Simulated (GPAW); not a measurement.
Two runs for the O K edge of atom 5 in Ag2O (Pn-3m). Run A: GPAW, RPBE, excited-electron core hole (neutral cell), 12-atom cell with 6.7 Å between holes, 7×7×7 k points, dipole transitions, Gaussian full width 0.9 eV up to 4 eV, rising linearly to 3.5 eV at 25 eV. Run B differs in one choice.

Energy from the lowest empty level; intensity scaled to a mean of 1 over the first 20 eV:

| E (eV) | A | B |
| --- | --- | --- |
| -2.0 | 0.00 | 0.00 |
| -1.5 | 0.00 | 0.00 |
| -1.0 | 0.00 | 0.01 |
| -0.5 | 0.09 | 0.17 |
| 0.0 | 0.57 | 0.78 |
| 0.5 | 1.41 | 1.61 |
| 1.0 | 2.21 | 2.49 |
| 1.5 | 2.70 | 2.50 |
| 2.0 | 2.22 | 1.45 |
| 2.5 | 1.19 | 0.75 |
| 3.0 | 0.78 | 0.75 |
| 3.5 | 1.02 | 0.86 |
| 4.0 | 1.00 | 0.83 |
| 4.5 | 0.74 | 0.89 |
| 5.0 | 0.71 | 1.23 |
| 5.5 | 0.84 | 1.27 |
| 6.0 | 0.95 | 0.94 |
| 6.5 | 0.88 | 0.84 |
| 7.0 | 0.82 | 0.83 |
| 7.5 | 0.83 | 0.88 |
| 8.0 | 0.88 | 1.00 |
| 8.5 | 1.00 | 1.12 |
| 9.0 | 1.16 | 1.18 |
| 9.5 | 1.30 | 1.20 |
| 10.0 | 1.37 | 1.27 |
| 10.5 | 1.40 | 1.32 |
| 11.0 | 1.34 | 1.26 |
| 11.5 | 1.17 | 1.07 |
| 12.0 | 0.96 | 0.86 |
| 12.5 | 0.79 | 0.69 |
| 13.0 | 0.68 | 0.60 |
| 13.5 | 0.61 | 0.56 |
| 14.0 | 0.57 | 0.57 |
| 14.5 | 0.56 | 0.62 |
| 15.0 | 0.58 | 0.68 |
| 15.5 | 0.60 | 0.70 |
| 16.0 | 0.61 | 0.69 |
| 16.5 | 0.61 | 0.67 |
| 17.0 | 0.63 | 0.68 |
| 17.5 | 0.68 | 0.73 |
| 18.0 | 0.75 | 0.80 |
| 18.5 | 0.83 | 0.87 |
| 19.0 | 0.89 | 0.91 |
| 19.5 | 0.90 | 0.90 |
| 20.0 | 0.88 | 0.87 |
| 20.5 | 0.85 | 0.84 |
| 21.0 | 0.83 | 0.84 |
| 21.5 | 0.85 | 0.86 |
| 22.0 | 0.91 | 0.92 |
| 22.5 | 0.98 | 0.98 |
| 23.0 | 1.04 | 1.04 |
| 23.5 | 1.09 | 1.07 |
| 24.0 | 1.09 | 1.06 |
| 24.5 | 1.07 | 1.02 |
| 25.0 | 1.02 | 0.97 |
| 25.5 | 0.96 | 0.92 |
| 26.0 | 0.91 | 0.88 |
| 26.5 | 0.87 | 0.86 |
| 27.0 | 0.84 | 0.84 |
| 27.5 | 0.81 | 0.81 |
| 28.0 | 0.78 | 0.78 |
| 28.5 | 0.74 | 0.75 |
| 29.0 | 0.71 | 0.71 |
| 29.5 | 0.67 | 0.68 |
| 30.0 | 0.64 | 0.65 |
| 30.5 | 0.62 | 0.63 |
| 31.0 | 0.61 | 0.63 |
| 31.5 | 0.62 | 0.65 |
| 32.0 | 0.65 | 0.69 |

The database entry behind the starting cell is an old determination (1922), so it need not match the best structure at ambient conditions.

**Question.** What was changed?
a) the volume of the cell
b) the k mesh of the spectrum
c) the size of the supercell
d) the k mesh of the field

(c): run B changes the supercell atoms from 12 to 6. The scaled spectrum changes by 17 % r.m.s. The highest intensity below 16 eV goes from 1.5 eV (2.70) to 1.3 eV (2.66). Other settings could leave a like mark; this is the one that was changed.

Wall times of the underlying runs (GPAW, RPBE, Ag2O, k-mesh 5×5×5, cutoff 500 eV), all on 4 MPI ranks of Intel Xeon Platinum 8559C (Emerald Rapids), shared host:

| run | atoms | spectrum's k-mesh | empty bands | core hole | wall time |
| --- | --- | --- | --- | --- | --- |
| SCF | 6 | – | – | – | 11 s |
| core-level spectrum | 12 | 7×7×7 | 128 | XCH | 3.4 min |
| core-level spectrum | 6 | 7×7×7 | 66 | XCH | 30 s |

[Hosts, paths, dates, database ids (printed as entryN), source tags and the programs' standing remarks are cut or masked in the printed files.]

[Lists of maxima count a maximum above −3 eV only where it reaches 4 % of the highest in the window and stands out from its surroundings by 2 % of it (1.5 % where it reaches 55 %); shoulders and weaker maxima are passed over, and of the rest the first, up to two pre-edge ones and the few strongest are named.]
